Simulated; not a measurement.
# Second-order optical response of InSe (model structure)

How strongly does InSe (model structure) double the frequency of light? The structure is a model built here, which may or may not match a known phase.

Calculated with an electronic-structure code; DFT, PBE, plane-wave PAW, default files, scalar-relativistic, independent-particle optical response without local fields.

## 1. The structure

The cell holds 4 atoms: 2 In and 2 Se. Its edges and angles: a = 4.055 Å, b = 4.055 Å, c = 33.996 Å, α = 90.0°, β = 90.0°, γ = 60.0°. All Ga replaced by In in a single layer of GaSe. Vacuum lies along c. The height across the vacuum is the one that the program set for its solve, not the one typed.

## 2. Relaxation

Spectra hang on bond lengths, so the cell is first brought to its minimum.

This step: DFT, PBE, plane-wave PAW, default files, scalar-relativistic, relaxation.

File input.yaml:

```yaml
crystal:
  lattice:
    - [4.0549047, 0.0, 0.0]
    - [2.02745236, 3.51165048, 0.0]
    - [0.0, 0.0, 20.74487116]
  atoms:
    - { symbol: In, position: [0.0, 0.0, 0.43689915] }
    - { symbol: In, position: [0.0, 0.0, 0.56304777] }
    - { symbol: Se, position: [0.66666667, 0.66666667, 0.62286881] }
    - { symbol: Se, position: [0.66666667, 0.66666667, 0.37713119] }
  periodic: [true, true, false]
kpoints:
  mp_grid: { grid: [8, 8, 1] }
scf:
  occupations: { method: fermi_dirac, width: 0.05 }
hamiltonian:
  xc: pbe
  pseudopotentials: { kind: paw }
output:
  forces: true
  stress: true
relax:
  f_tol: 0.02
  max_steps: 50
  cell: {}
```

The run is started by

```sh
$ dft run input.yaml --threads 4 --pin off --max-ram 8192MiB --backend cpu --events-out ev --progress --plain --runs-dir out
```

Numbers of over 12 decimals in the logs are rounded to 6 here.

Log:

```text
[...]
cell:  # Å, volume = 490.8284 Å³
    - [4.083083, -5.8136241993304545e-9, 0]
    - [2.041542, 3.536054, 0]
    - [0, 0, 33.995591]
  atoms:
    - { symbol: In, position: [1.8777666152993363e-17, 1.7955818719827144e-17, 0.263555] }
    - { symbol: In, position: [1.8229767863315086e-17, 1.9051615296481306e-17, 0.346651] }
    - { symbol: Se, position: [0.666667, 0.666667, 0.384158] }
    - { symbol: Se, position: [0.666667, 0.666667, 0.226048] }
[key lines of the parts left out:]
SCF converged after 7 iterations
Free energy (F): -22135.939675 eV
Fermi energy:    -5.176444 eV
P = ½ c Tr σ = 0.0182 N/m
```

The job ended after 14 s (4 threads of Intel Xeon Platinum 8488C (Sapphire Rapids), shared host; peak memory 0.9 GiB).

With the open boundary the program solves in a cell lengthened to 34.0 Å along the normal; volumes below are of that cell.

The steps of the relaxation:

| step | energy less that of the first step (eV) | largest force component (eV/Å) | volume (Å³) |
| --- | --- | --- | --- |
| 1 | 0.0000 | 1.0381 | 484.08 |
| 2 | -0.1296 | 0.3405 | 488.76 |
| 3 | -0.1468 | 0.1353 | 489.60 |
| 4 | -0.1490 | 0.0268 | 490.53 |
| 5 | -0.1491 | 0.0029 | 490.83 |
| 6* | -0.1494 | 0.0028 | 490.83 |

Relaxation steps marked * repeat the geometry before them on a plane-wave basis chosen anew for their cell, so energy and pressure can jump there.

Forces are held to the 12 operations that the run works with; a distortion that breaks them can't arise in this run.

| cell as run | before | after | change |
| --- | --- | --- | --- |
| a (Å) | 4.055 | 4.083 | +0.7 % |
| b (Å) | 4.055 | 4.083 | +0.7 % |

The atoms that moved most (Å, along periodic axes as changes of fractional coordinates times the final cell, across vacuum about the mean position):

| atom | dx | dy | dz | length |
| --- | --- | --- | --- | --- |
| Se3 | 0.000 | 0.000 | 0.139 | 0.139 |
| Se4 | 0.000 | 0.000 | -0.139 | 0.139 |
| In1 | 0.000 | 0.000 | -0.104 | 0.104 |
| In2 | 0.000 | 0.000 | 0.104 | 0.104 |

The relaxation ends with a largest force component of 0.0028 eV/Å.

## 3. Ground state and bands

The self-consistent density comes first; it also tells whether there is a gap, which decides the occupations and the need for a Drude term.

This step: DFT, PBE, plane-wave PAW, default files, scalar-relativistic, ground state.

File input.yaml:

```yaml
crystal:
  lattice:
    - [4.0830832647, -5.8e-09, 0.0]
    - [2.0415416374, 3.5360538301, 0.0]
    - [0.0, 0.0, 20.38]
  atoms:
    - { symbol: In, position: [0.0, 0.0, 0.4306943564] }
    - { symbol: In, position: [0.0, 0.0, 0.5693056436] }
    - { symbol: Se, position: [0.6666666667, 0.6666666667, 0.6318699145] }
    - { symbol: Se, position: [0.6666666667, 0.6666666667, 0.3681300855] }
kpoints:
  mp_grid: { grid: [8, 8, 1] }
  band_path:
    path:
      - [0.0, 0.0, 0.0]
      - [0.0, -0.5, 0.0]
      - [0.33333333, -0.33333333, 0.0]
      - [0.0, 0.0, 0.0]
    npoints: 20
scf:
  occupations: { method: fermi_dirac, width: 0.05 }
  n_extra_bands: 8
hamiltonian:
  xc: pbe
  pseudopotentials: { kind: paw }
output:
  forces: true
  stress: true
  populations: true
  write_bands: true
  write_density: true
  write_potential: true
  elf: true
  volumetric_format: npy
```

Log:

```text
[...]
Crystal: 4 atoms, lattice volume = 294.246 Å³
Basis set: ecut = 420 eV, 5733 PW (Γ), exchange–correlation on 60×60×288 points (8 copies of the dense FFT grid, shifted against one another)
Bands: 37, of which v1, the nominal top of the filled ones, is band 29 counted from 1 (28 counted from 0)
[...]
k-points: 10 of 64 (time reversal used)
[...]
SCF 1 converged in 6 iterations: F = -22135.939689 eV  dr2 = 8.36e-8
[...]
SCF converged after 6 iterations
Free energy (F): -22135.939689 eV
[...]
Fermi energy:    -0.196173 eV
[...]
```

Run time: 5.8 s. Hardware: 4 threads; peak memory 0.88 GiB; 22 s of CPU time.

Read-outs, printed or worked out from the files:

| Item | Value |
| --- | --- |
| free energy | -22135.9397 eV |
| Fermi energy | -0.1962 eV |
| gap by band count | 1.407 eV |
| electrons | 58 |
| symmetry operations | 12 |
| gap on the path | 1.402 eV |
| least direct gap on the path | 1.474 eV |

There is a gap, 1.40 eV on the path.

## 4. Spectrum

With the density converged, the vertical transitions are summed over the zone.

This step: DFT, PBE, plane-wave PAW, default files, scalar-relativistic, independent-particle optical response without local fields.

input.yaml, the sections that differ from step 3:

```yaml
kpoints:
  mp_grid: { grid: [8, 8, 1] }
scf:
  occupations: { method: fixed }
output:
  optics:
    e_range: [0, 15]
    de: 0.05
    sigma: 0.1
    nscf_kmesh: { grid: [15, 15, 1] }
    bands: { spectra_wanted_up_to: 15 }
# crystal, hamiltonian: as in step 3
```

Log:

```text
[...]
Crystal: 4 atoms, lattice volume = 294.246 Å³
Basis set: ecut = 420 eV, 5733 PW (Γ)
Bands: 35, of which v1, the nominal top of the filled ones, is band 29 counted from 1 (28 counted from 0)
Symmetry: 12 space group operations
[...]
k-points: 10 of 64 (time reversal used)
[...]
SCF iter   1: F=—  HF=-22135.940463 eV  |F-HF|=—  |Δ(HF+E_count)|=         —  Δρ=1.38e-3  dr2=1.08e-2  ethr=1.77e-3  ⟨swp⟩=5.6  Hψ=1297  notcnv=0  defer=40
[...]
SCF iter  10: F=-22135.939669 eV  HF=-22135.939669 eV  |F-HF|=1.46e-11  |Δ(HF+E_count)|=  1.82e-11  Δρ=1.12e-8  dr2=4.36e-13  ethr=1.00e-12  ⟨swp⟩=12.4  Hψ=1367  notcnv=0
SCF 1 converged in 10 iterations: F = -22135.939669 eV  dr2 = 4.36e-13
[...]
NSCF: frozen V_eff on 27 k-points
[...]
output.optics: what the bands over the 91 summed would add to eps1, eps2 and the energy-loss function is held between a lower and an upper bound (7 Lanczos steps). eps1, eps2 and their loss function (loss_summed_bands) are given on every row as the summed bands alone make them. Along an axis, on a row where the two bounds hold the loss function to about 1 % of the greater of itself and 0.5 % of |1/eps|, its cell (loss_completed) is given, with the completed eps1 and eps2 that it is formed of (a cell that is left empty reads nan in the table and null in the record). The two bounds hold it so along every axis on all 301 rows up to 15.000 eV. [rest of the remark cut]
SCF converged after 10 iterations
Free energy (F): -22135.939669 eV
[...]
Internal energy: -22135.939669 eV  (E = F + TS)
E sigma→0 (E₀):  -22135.939669 eV
Fermi energy:    -0.958775 eV
[...]
--- Band table (eV; the first three rows and the last of 10) ---
  k-point 0: bands = [... 25 lower, -1.5471, -1.4748, -1.4748, -1.0262, 0.4478, 1.6655, 3.9251, 3.9251, ... 2 higher]
  k-point 1: bands = [... 25 lower, -2.1496, -1.7221, -1.6299, -0.9588, 1.1034, 2.3184, 3.2680, 4.0679, ... 2 higher]
  k-point 2: bands = [... 25 lower, -2.6707, -2.0943, -1.9641, -1.0542, 1.5976, 1.8739, 3.7076, 3.8039, ... 2 higher]
  k-point 9: bands = [... 25 lower, -3.5515, -2.7707, -2.2590, -1.9583, 1.6973, 1.9326, 3.0852, 4.1134, ... 2 higher]
```

Wall time 44 s (4 threads); peak memory 1.6 GiB; 2.7 min of CPU time.

Numbers from this step:

```
static polarisability along x                         : 5.099 Å
onset (0.5 % absorbance, or the direct gap if higher) : 1.857 eV
strongest absorbance peak                             : 4.193 eV
peak absorbance                                       : 24.86 %
least direct gap on the mesh                          : 1.474 eV
bands summed                                          : 91
spectra valid up to                                   : 20.71 eV
program's estimate of the k-sum error in Im epsilon   : 0.11 %
electrons in the f-sum                                : 23.69
```

The absorbance of the free sheet, E ∥ x or y has structure finer than the step of the table below, so its rows give means over 0.5 eV, whole bins alone (the curve runs from 0 to 15 eV). Peaks (eV: height): 4.20: 24.8, 5.05: 16.6, 6.10: 21.5, 8.95: 9.60.

Table of absorbance of the free sheet, E ∥ x or y by photon energy; means over each step:

| photon energy (eV) | absorbance of the free sheet, E ∥ x or y (%) |
| --- | --- |
| 1.5 | 0.00119 |
| 2.0 | 1.79 |
| 2.5 | 2.72 |
| 3.0 | 6.98 |
| 3.5 | 16.6 |
| 4.0 | 23.7 |
| 4.5 | 17.3 |
| 5.0 | 14.4 |
| 5.5 | 14.0 |
| 6.0 | 18.5 |
| 6.5 | 15.5 |
| 7.0 | 10.7 |
| 7.5 | 8.49 |
| 8.0 | 8.32 |
| 8.5 | 5.77 |
| 9.0 | 7.71 |
| 9.5 | 7.59 |
| 10.0 | 5.31 |
| 10.5 | 4.77 |
| 11.0 | 3.80 |
| 11.5 | 3.10 |
| 12.0 | 2.93 |
| 12.5 | 2.52 |
| 13.0 | 2.70 |
| 13.5 | 2.77 |
| 14.0 | 3.30 |
| 14.5 | 3.02 |

## 5. Second-order susceptibility

Perturbation theory gives the static χ(2) as a third derivative of the energy, with local fields and without empty bands; it vanishes with a centre of inversion.

This step: DFT, PBE, plane-wave PAW, default files, scalar-relativistic, static second-order response by perturbation theory.

input.yaml, the sections that differ from step 4:

```yaml
crystal:
  lattice:
    - [4.0830832647, -5.8e-09, 0.0]
    - [2.0415416374, 3.5360538301, 0.0]
    - [0.0, 0.0, 20.38]
  atoms:
    - { symbol: In, position: [0.0, 0.0, 0.4306943564] }
    - { symbol: In, position: [0.0, 0.0, 0.5693056436] }
    - { symbol: Se, position: [0.6666666667, 0.6666666667, 0.6318699145] }
    - { symbol: Se, position: [0.6666666667, 0.6666666667, 0.3681300855] }
  periodic: [true, true, false]
dielectric:
  raman: true
# kpoints, scf, hamiltonian: as in step 4
# output: removed
```

Log:

```text
[...]
Crystal: 4 atoms, lattice volume = 498.833 Å³
Basis set: ecut = 420 eV, 9679 PW (Γ), exchange–correlation on 60×60×480 points (8 copies of the dense FFT grid, shifted against one another)
Bands: 35, of which v1, the nominal top of the filled ones, is band 29 counted from 1 (28 counted from 0)
[...]
k-points: 21 of 64 (irreducible under 2 space group operations, time reversal used)
[...]
SCF 1 converged in 9 iterations: F = -22135.939672 eV  dr2 = 2.26e-11
[...]
DFPT response loops at Γ: preconditioner auto → none (the input reference at scf.mixing.eps_inf says where Resta's filter doesn't serve); β = 0.50; Broyden in place of MSR1
[...]
Bands: 30, of which v1, the nominal top of the filled ones, is band 29 counted from 1 (28 counted from 0)
k-points: 136
[...]
SCF 1 converged in 7 iterations: F = -22135.908891 eV  dr2 = 9.02e-12
[...]
SCF converged after 9 iterations
Free energy (F): -22135.939672 eV
[...]
Fermi energy:    -5.939014 eV
[...]
ε∞ (high-frequency dielectric tensor):
[...]
α∞ (the layer's polarisability for a field applied outside it; Å, Gaussian; ε∞ is over the cell's 34.550 Å):
[...]
solved inside a basis spanned on kpoints, on 16×16×2 k-points transformed towards the longest dipole: ε∞ is read to err by 1.1e-2, Z* by 1.8e-2 e (field_mesh: kpoints solves on kpoints); Z* is corrected for what the basis lacks
[...]
```

The job ended after 20 min (4 threads; peak memory 5.2 GiB).

Read-outs, printed or worked out from the files:

- largest chi(2) component at low energy: 91.61 nm pm/V

Static second-order susceptibility; symmetry ties some of these components together, cell value times cell height. Chi2, by row:

| component | χ(2) (nm·pm/V) |
| --- | --- |
| xxy | -91.61 |
| yyy | 91.61 |

## 6. What came out

```
gap on the path                                                      : 1.40 eV
least direct gap on the path                                         : 1.47 eV
static polarisability along x                                        : 5.10 Å
onset (0.5 % absorbance, or the direct gap if higher)                : 1.86 eV
strongest absorbance peak                                            : 4.19 eV
peak absorbance                                                      : 24.9 %
largest chi(2) component at low energy (second-order susceptibility) : 91.6 nm pm/V
```

The largest component at low energy is 91.6 nm pm/V. In the base spectrum excitons and phonon-assisted transitions are missing, and so are local fields; PBE gaps are as a rule too small, which pulls the onset down and the polarisability up. In the base run ε includes the program's bounded estimate of what the bands above those summed add. Spin-orbit coupling is left out although heavy atoms are present. In the base run the cell is 20.4 Å high, and the in-plane polarisability is (ε − 1) times that height over 4π; a run in another cell uses its own height.

[Logs are printed without paths, hosts, clocks, repeated set-up lines and the standing remarks that a program may print on its own settings, such as how far it seeks lower states.]

[Hosts, paths, dates, database ids (printed as entryN), source tags and the programs' standing remarks are cut or masked in the printed files.]
